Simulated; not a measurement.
# CuAgO2 (Pmmm): ballistic conductance

Is CuAgO2 (Pmmm) a good ballistic conductor?

Method: plane-wave DFT, PBEsol, PAW files; ballistic transport by layer matching (Landauer), zero bias.

## (1) The starting structure

It takes space group Pmmm (No. 47, orthorhombic). Conventional cell: a = 2.816 Å, b = 3.354 Å, c = 5.404 Å, α = 90.00°, β = 90.00°, γ = 90.00°. Nearest to Cu lie 4 O at 1.88 Å. Nearest to Ag lie 4 O at 2.23 Å. Nearest to O lie 2 Cu at 1.88 Å and 2 Ag at 2.23 Å. Farther neighbours and most contacts between anions are not listed.

## (2) The bulk crystal

A single point of the primitive cell comes first: the pressure and the density of states show where the cell and the Fermi level stand, and the states by energy give velocity sums over the whole Fermi surface.

input.yaml reads:

```yaml
crystal:
  lattice:
    - [2.81644281, 0.0, 0.0]
    - [0.0, 3.35389257, 0.0]
    - [0.0, 0.0, 5.40417723]
  atoms:
    - { symbol: Cu, position: [0.5, 0.5, 0.5] }
    - { symbol: Ag, position: [0.0, 0.0, 0.0] }
    - { symbol: O, position: [0.0, 0.5, 0.27084978] }
    - { symbol: O, position: [0.0, 0.5, 0.72915022] }
hamiltonian:
  xc: pbesol
scf:
  occupations: { method: fermi_dirac, width: 0.1 }
kpoints:
  mp_grid: { grid: [14, 12, 8] }
output:
  states_by_energy: { minimum_broadening: 0.025 }
  dos: { projected: false, e_range: [-8, 6], de: 0.05 }
  forces: true
  stress: true
```

Launch:

```
> dft run input.yaml --threads 2 --pin off --max-ram 4096MiB --backend cpu --events-out ev --progress --plain --runs-dir out
```

Numbers of over 12 decimals in the logs are rounded to 6 here.

Output:

```text
Engine: dft, aarch64-unknown-linux-gnu
Pseudopotentials: kind: paw
Pseudopotential: Cu, paw, valence charge 19, recommended cutoff 420 eV (normal), Cu.paw
Pseudopotential: Ag, paw, valence charge 19, recommended cutoff 420 eV (normal), Ag.paw
Pseudopotential: O, paw, valence charge 6, recommended cutoff 420 eV (normal), O.paw
Functional definition: PBEsol
  exchange = pbesol_x
  correlation = pbesol_c
Crystal: 4 atoms, lattice volume = 51.048 Å³
Basis set: ecut = 420 eV, 1017 PW (Γ), exchange–correlation on 40×48×80 points (8 copies of the dense FFT grid, shifted against one another)
Bands: 30, of which v1, the nominal top of the filled ones, is band 25 counted from 1 (24 counted from 0)
Symmetry: 8 space group operations
Space group: Pmmm (ITA 47), of the structure as read, at distance tolerance 3.7e-5 Å
k-points: 280 of 1344
Non-local potential: Cu, projectors of the file, l = 0: 3, l = 1: 2, l = 2: 3, l = 3: 1
Non-local potential: Ag, projectors of the file, l = 0: 3, l = 1: 2, l = 2: 2, l = 3: 1
Non-local potential: O, projectors of the file, l = 0: 2, l = 1: 2, l = 2: 1
PAW form: soft (Blöchl's): semilocal exchange-correlation on the pseudo side does not see the compensation charge
PAW frozen core: Cu, regenerated for the run's functional, and the local potential with it (the file was generated under x = pbe(κ = 0.804, μ = 0.219515), c = pbe(β = 0.066725))
PAW frozen core: Ag, regenerated for the run's functional, and the local potential with it (the file was generated under x = pbe(κ = 0.804, μ = 0.219515), c = pbe(β = 0.066725))
PAW frozen core: O, regenerated for the run's functional, and the local potential with it (the file was generated under x = pbe(κ = 0.804, μ = 0.219515), c = pbe(β = 0.066725))
PAW one-centre angular grid: Cu, 590 points (default); XC on 64 Gauss nodes
PAW one-centre angular grid: Ag, 590 points (default); XC on 64 Gauss nodes
PAW one-centre angular grid: O, 110 points (default); XC on 64 Gauss nodes
Initial density: superposition of atomic densities (neutral atoms: chi_scale 0, normalization atom), corrected by the library's trained network
Initial wavefunctions: pseudopotential atomic-orbital guess
Functional: x = pbesol(κ = 0.804, μ = 0.123457), c = pbesol(β = 0.046)
SCF iter   1: F=—  HF=-15229.190177 eV  |F-HF|=—  |Δ(HF+E_count)|=         —  Δρ=1.81e-2  dr2=1.38e-1  ethr=1.77e-3  ⟨swp⟩=5.2  Hψ=30393  notcnv=0
preconditioner: auto → LDOS  [metal: Δε(μ)=0.012 eV  Ē_g=10.933 eV  σ=0.100 eV  W_gap=0.03  n_scr=16 (ndim 8)  ℏωp=30.3 eV  f_vac=0.082  D(μ)=1.93/eV (n_scr^D=16)  β→1.0]
SCF iter   2: F=—  HF=-15229.192719 eV  |F-HF|=—  |Δ(HF+E_count)|=   2.54e-3  Δρ=2.01e-2  dr2=1.20e-1  ethr=2.76e-4  ⟨swp⟩=2.2  Hψ=17656  notcnv=0
SCF iter   3: F=—  HF=-15229.156142 eV  |F-HF|=—  |Δ(HF+E_count)|=   3.66e-2  Δρ=3.68e-3  dr2=7.42e-3  ethr=2.40e-4  ⟨swp⟩=2.0  Hψ=14003  notcnv=0
SCF iter   4: F=—  HF=-15229.155351 eV  |F-HF|=—  |Δ(HF+E_count)|=   7.91e-4  Δρ=1.57e-3  dr2=1.26e-3  ethr=1.48e-5  ⟨swp⟩=2.2  Hψ=10975  notcnv=0
SCF iter   5: F=—  HF=-15229.155088 eV  |F-HF|=—  |Δ(HF+E_count)|=   2.63e-4  Δρ=5.02e-4  dr2=1.21e-4  ethr=2.53e-6  ⟨swp⟩=2.3  Hψ=12486  notcnv=0
SCF iter   6: F=—  HF=-15229.155070 eV  |F-HF|=—  |Δ(HF+E_count)|=   1.79e-5  Δρ=3.20e-4  dr2=3.49e-5  ethr=2.43e-7  ⟨swp⟩=2.0  Hψ=11643  notcnv=0
SCF iter   7: F=—  HF=-15229.155039 eV  |F-HF|=—  |Δ(HF+E_count)|=   3.09e-5  Δρ=9.26e-5  dr2=3.36e-6  ethr=6.99e-8  ⟨swp⟩=1.1  Hψ=8517  notcnv=0
SCF iter   8: F=—  HF=-15229.155039 eV  |F-HF|=—  |Δ(HF+E_count)|=   2.84e-7  Δρ=2.15e-5  dr2=1.51e-7  ethr=6.72e-9  ⟨swp⟩=1.2  Hψ=8557  notcnv=0
SCF iter   9: F=-15229.155039 eV  HF=-15229.155039 eV  |F-HF|=1.56e-9  |Δ(HF+E_count)|=   4.29e-9  Δρ=2.30e-6  dr2=5.70e-10  ethr=2.00e-10  ⟨swp⟩=4.0  Hψ=25337  notcnv=0
SCF 1 converged in 9 iterations: F = -15229.155039 eV  dr2 = 5.70e-10
  greatest PAW one-centre occupation: 1.001 electrons in one spin orbital (limit 2), on the Ag atom at site 1 (counted from 0), in its partial waves of l = 0
NSCF: frozen V_eff on 8 k-points
SCF converged after 9 iterations
Free energy (F): -15229.155039 eV
Harris-Foulkes:  -15229.155039 eV  (|F-HF|=1.56e-9)
Internal energy: -15229.089863 eV  (E = F + TS)
E sigma→0 (E₀):  -15229.122451 eV
Entropy (-TS):   -0.065176 eV (-16.294 meV/atom)
Fermi energy:    10.729460 eV
--- Per-component energies (eV) ---
  E_band       = -805.884276
  E_kinetic    = 1167.929578
  E_local      = -8275.118310  (includes V_loc(G=0)·N_el)
  E_nonlocal   = 567.564084
  E_hartree    = 3591.925503
  E_xc         = -414.955689
  E_vxc        = -532.162638  (∫ρ·V_xc dr)
  E_paw        = -5758.063267  (= ΣΔE_a)
  E_vpaw       = -917.953662  (= ΣTr[D̂ρ^β])
  E_aug_tail   = 0.005073  (compensation charges beyond the density's cutoff)
  E_ewald      = -6108.976353
  E_core_change = 0.599517  (= ΣΔE_core)
  E_smearing   = -0.065176  (= −TS)
  E_closure    = 0.000000  (closes the sum)
  Σ components = -15229.155039   (vs F -15229.155039, Δ=0.00e0)
--- Forces (eV/Å), atoms counted from 1 ---
  atom   1  Cu     0.00000000     0.00000000     0.00000000
  atom   2  Ag     0.00000000     0.00000000     0.00000000
  atom   3  O      0.00000000     0.00000000    -0.12838174
  atom   4  O      0.00000000     0.00000000     0.12838174
  max |Σ_I F_I| component: 1.30e-29 eV/Å
--- Stress (GPa, compression-positive) ---
       -0.199751       0.000000       0.000000
        0.000000      -2.498696       0.000000
        0.000000       0.000000      -3.041539
  P = ⅓ Tr σ = -1.9133 GPa (-19.133 kbar)
--- Band table (eV; the first three rows and the last of 280) ---
  k-point 0: bands = [... 21 lower, 8.0426, 8.2685, 8.6485, 11.1802, 11.6456, 11.7163, 16.1636, 17.6591, ... 1 higher]
  k-point 1: bands = [... 21 lower, 8.1492, 8.1908, 8.6081, 11.0815, 11.6788, 11.8716, 15.7565, 18.2030, ... 1 higher]
  k-point 2: bands = [... 21 lower, 8.4495, 8.5026, 8.5736, 10.8077, 11.5838, 12.4073, 15.0886, 19.2597, ... 1 higher]
  k-point 279: bands = [... 21 lower, 8.8433, 9.1826, 9.6265, 9.6872, 10.6078, 14.8298, 15.4158, 20.5743, ... 1 higher]
```

Wall time 8.3 min (2 threads of Arm Neoverse V1, shared host); peak memory 1.2 GiB.

In the SCF lines HF is the Harris–Foulkes energy and dr2 the Hartree energy of the density residual, in eV; the loop may stop once dr2 is under the threshold and the program's other checks hold. Hψ counts applications of the Hamiltonian.

This run has no spin polarisation, although Cu can carry a moment.

Numbers from this step:

```yaml
free_energy: -15229.1550 eV
energy_at_zero_smearing: -15229.1225 eV
fermi_energy: 10.73 eV
pressure: -1.913 GPa
```

The density of states has structure finer than the step of the table below, so its rows give means over 0.5 eV, whole bins alone (the curve runs from -8 to 4.35 eV). Peaks (eV: height): -5.85: 8.75, -4.85: 5.32, -3.25: 8.81, -2.90: 15.0, -2.35: 8.39, -2.05: 8.13, 4.00: 2.18.

Cut short of the highest computed levels, where the bands run out. The density of states by energy, zero at the Fermi level; means over each step:

energy (eV), density of states (states/eV a cell) and a bar:
```
     -7.5        0.3 #
     -7.0        1.7 #####
     -6.5        2.5 ########
     -6.0        5.5 ##################
     -5.5        4.4 ##############
     -5.0        3.8 ############
     -4.5        3.0 #########
     -4.0        4.4 ##############
     -3.5        5.5 ##################
     -3.0        9.4 ##############################
     -2.5        6.8 ######################
     -2.0        6.9 ######################
     -1.5        1.7 #####
     -1.0        1.5 ####
     -0.5        1.7 #####
      0.0        2.0 ######
      0.5        2.2 #######
      1.0        0.8 ##
      1.5        0.1 
      2.0        0.2 
      2.5        0.3 #
      3.0        0.5 #
      3.5        1.1 ###
      4.0        1.7 #####
```

The pressure of -1.9 GPa shows that this functional would shrink the cell, by an amount that the stiffness sets; the lattice is kept as given.

## (3) Current along the normal of (100)

The cell is set up so that its first two vectors span the (100) plane. A perfect crystal passes every channel, so the count of right-moving states at the Fermi level is the result. The mesh across the current, 24×16, is finer than the density's, because channels open and close sharply across the zone. Energies from -0.27 to 0.27 eV in steps of 0.036 eV cover the slope of the Fermi function at 300 K, so the program can form a conductance.

System of this step: CuAgO2. Symmetry: Pmmm, No. 47, orthorhombic system. The conventional cell has a = 2.816 Å, b = 3.354 Å, c = 5.404 Å, α = 90.00°, β = 90.00°, γ = 90.00°. Nearest to Ag lie 4 O at 2.23 Å. Nearest to O lie 2 Cu at 1.88 Å and 2 Ag at 2.23 Å. Nearest to Cu lie 4 O at 1.88 Å. built on the (1 0 0) plane. Farther neighbours and most contacts between anions are not listed.

input.yaml reads:

```yaml
crystal:
  lattice:
    - [3.35389257, 0.0, 0.0]
    - [0.0, 5.40417723, 0.0]
    - [0.0, 0.0, 2.81644281]
  atoms:
    - { symbol: Ag, position: [0.0, 0.0, 0.0] }
    - { symbol: O, position: [0.5, 0.27084978, 0.0] }
    - { symbol: O, position: [0.5, 0.72915022, 0.0] }
    - { symbol: Cu, position: [0.5, 0.5, 0.5] }
hamiltonian:
  xc: pbesol
scf:
  occupations: { method: fermi_dirac, width: 0.1 }
kpoints:
  mp_grid: { grid: [12, 8, 14] }
output:
  transmission:
    leads: [[0, 0]]
    kmesh: [24, 16]
    e_range: [-0.27, 0.27]
    de: 0.036
```

Output:

```text
[...]
Crystal: 4 atoms, lattice volume = 51.048 Å³
Basis set: ecut = 420 eV, 1017 PW (Γ)
Bands: 30, of which v1, the nominal top of the filled ones, is band 25 counted from 1 (24 counted from 0)
Symmetry: 8 space group operations
[...]
k-points: 280 of 1344
[...]
SCF iter   1: F=—  HF=-15229.190232 eV  |F-HF|=—  |Δ(HF+E_count)|=         —  Δρ=1.81e-2  dr2=1.38e-1  ethr=1.77e-3  ⟨swp⟩=5.2  Hψ=30550  notcnv=0
[...]
SCF iter   9: F=-15229.155046 eV  HF=-15229.155046 eV  |F-HF|=1.51e-9  |Δ(HF+E_count)|=   3.45e-9  Δρ=2.24e-6  dr2=5.52e-10  ethr=2.00e-10  ⟨swp⟩=2.1  Hψ=16665  notcnv=0
SCF 1 converged in 9 iterations: F = -15229.155046 eV  dr2 = 5.52e-10
[...]
transmission: 48 of 468 steps passed
transmission: 96 of 468 steps passed
[...]
transmission: 468 of 468 steps passed
SCF converged after 9 iterations
Free energy (F): -15229.155046 eV
[...]
Internal energy: -15229.089870 eV  (E = F + TS)
E sigma→0 (E₀):  -15229.122458 eV
Entropy (-TS):   -0.065176 eV (-16.294 meV/atom)
Fermi energy:    10.729461 eV
[...]
--- Band table (eV; the first three rows and the last of 280) ---
  k-point 0: bands = [... 21 lower, 8.0426, 8.2685, 8.6485, 11.1802, 11.6456, 11.7163, 16.1636, 17.6591, ... 1 higher]
  k-point 1: bands = [... 21 lower, 8.1554, 8.3015, 8.6718, 11.1645, 11.5906, 11.8197, 16.3780, 17.6173, ... 1 higher]
  k-point 2: bands = [... 21 lower, 8.3582, 8.4112, 8.6886, 11.1185, 11.3137, 12.2417, 16.9511, 17.4836, ... 1 higher]
  k-point 279: bands = [... 21 lower, 8.8433, 9.1826, 9.6265, 9.6872, 10.6078, 14.8298, 15.4158, 20.5743, ... 1 higher]
--- Transmission ---
  basis      : 161 plane waves across, 4 finite elements along
  points     : 117, standing for a mesh of 24 x 16
  filling    : by the input's occupations and mesh, since the crystals that have channels conduct as metals do. If one of these is a semiconductor, that mesh has misplaced its level
  energies   : 16 from -0.270000 to 0.270000 eV about the Fermi level, 0.036000 eV apart; the leads are filled to 0.000000 eV, and channels, transmission and decay are at 0.018000 eV
  crystal 0  : Ag1O2Cu1, at the sites [0, 0], period 2.8164 Å: whole cells are its period
    offset         : up to 0.0000 Å between an atom of the period and one for which it stands
    filled         : 5.2 meV under the level at which it is neutral
    channels       : 9.947917e-1 a spin
    conductance    : 4.2822e14 S/m² at 300 K; may be off by some 0.0 % by where its bands' edges are placed, 7.8 % from the k-mesh, 0.2 % from the distance to neutral
    slowest decay  : 0.0700 /Å at (0.0417, 0.1250)
```

Run time: 6.9 min. Hardware: 2 threads; peak memory 0.55 GiB.

Numbers from this step:

```yaml
cell_area: 18.13 Å²
ballistic_conductance_of_the_lead: 4.28e14 S/m²
estimated_errors_of_the_lead_s_conductance: 0, 7.8, 0.2 % (band edges, k-mesh, distance from neutral)
lead_conductance_per_cell: 1.002 G₀
```

Per spin. The open channels, zone mean, lead by energy, zero at the Fermi level:

```
energy (eV)  open channels, zone mean, lead
     -0.270                           0.760
     -0.234                           0.859
     -0.198                           0.833
     -0.162                           0.841
     -0.126                           0.872
     -0.090                           0.990
     -0.054                               1
     -0.018                           0.974
      0.018                           0.995
      0.054                            1.04
      0.090                            1.10
      0.126                            1.12
      0.162                            1.09
      0.198                            1.13
      0.234                            1.17
      0.270                            1.16
```

Open channels over k1 and k2. At -0.0180 eV from the Fermi level (the log's summary may quote the solved energy on the other side of it).

Ten even steps from '_' (0.00) to '@' (3.00):
```
----************@@@@@@@@@@@@@@@@@@************--
________**********@@@@@@@@@@@@@@**********______
______________****@@@@@@@@@@@@@@****____________
____________________--******--__________________
__________________--**********--________________
________________------______------______________
______________--------______--------____________
______________--------______--------____________
______________--------______--------____________
________________------______------______________
__________________--**********--________________
____________________--******--__________________
______________****@@@@@@@@@@@@@@****____________
________**********@@@@@@@@@@@@@@**********______
----************@@@@@@@@@@@@@@@@@@************--
--------********@@@@@@@@@@@@@@@@@@********------
```
Columns: k1 (b1) from -0.5 to 0.458; rows upwards: k2 (b2) from -0.5 to 0.438.

K parallel (0, 0); listed up to 1.5 Å⁻¹. Table of Im kz of the slowest decaying states by energy, zero at the Fermi level:

```
energy (eV)  decay 1 (Å⁻¹)  decay 2 (Å⁻¹)  decay 3 (Å⁻¹)  decay 4 (Å⁻¹)
     -0.270          0.320          0.342          0.370          0.602
     -0.234          0.318          0.335          0.374          0.578
     -0.198          0.315          0.328          0.378          0.553
     -0.162          0.312          0.319          0.382          0.525
     -0.126          0.309          0.310          0.385          0.494
     -0.090          0.300          0.306          0.389          0.459
     -0.054          0.289          0.302          0.392          0.419
     -0.018          0.277          0.299          0.372          0.395
      0.018          0.263          0.295          0.315          0.399
      0.054          0.239          0.248          0.291          0.402
      0.090          0.109          0.230          0.287          0.405
      0.126          0.209          0.283          0.408          0.698
      0.162          0.184          0.278          0.411          0.704
      0.198          0.152          0.273          0.414          0.710
      0.234          0.107          0.268          0.417          0.716
      0.270          0.263          0.420          0.722          0.726
```

The program's largest error estimate for it is 7.8 %, from the k-mesh.

By hand: G/A = G0 N/A = 7.748×10⁻⁵ S × 1.002 / 18.13×10⁻²⁰ m² = 0.428×10¹⁵ S/m², with N the thermal mean of the channels per spin.

(Continued in part 2 of 2.)

[Logs are printed without paths, hosts, clocks, repeated set-up lines and the standing remarks that a program may print on its own settings, such as how far it seeks lower states.]

[Hosts, paths, dates, database ids (printed as entryN), source tags and the programs' standing remarks are cut or masked in the printed files.]
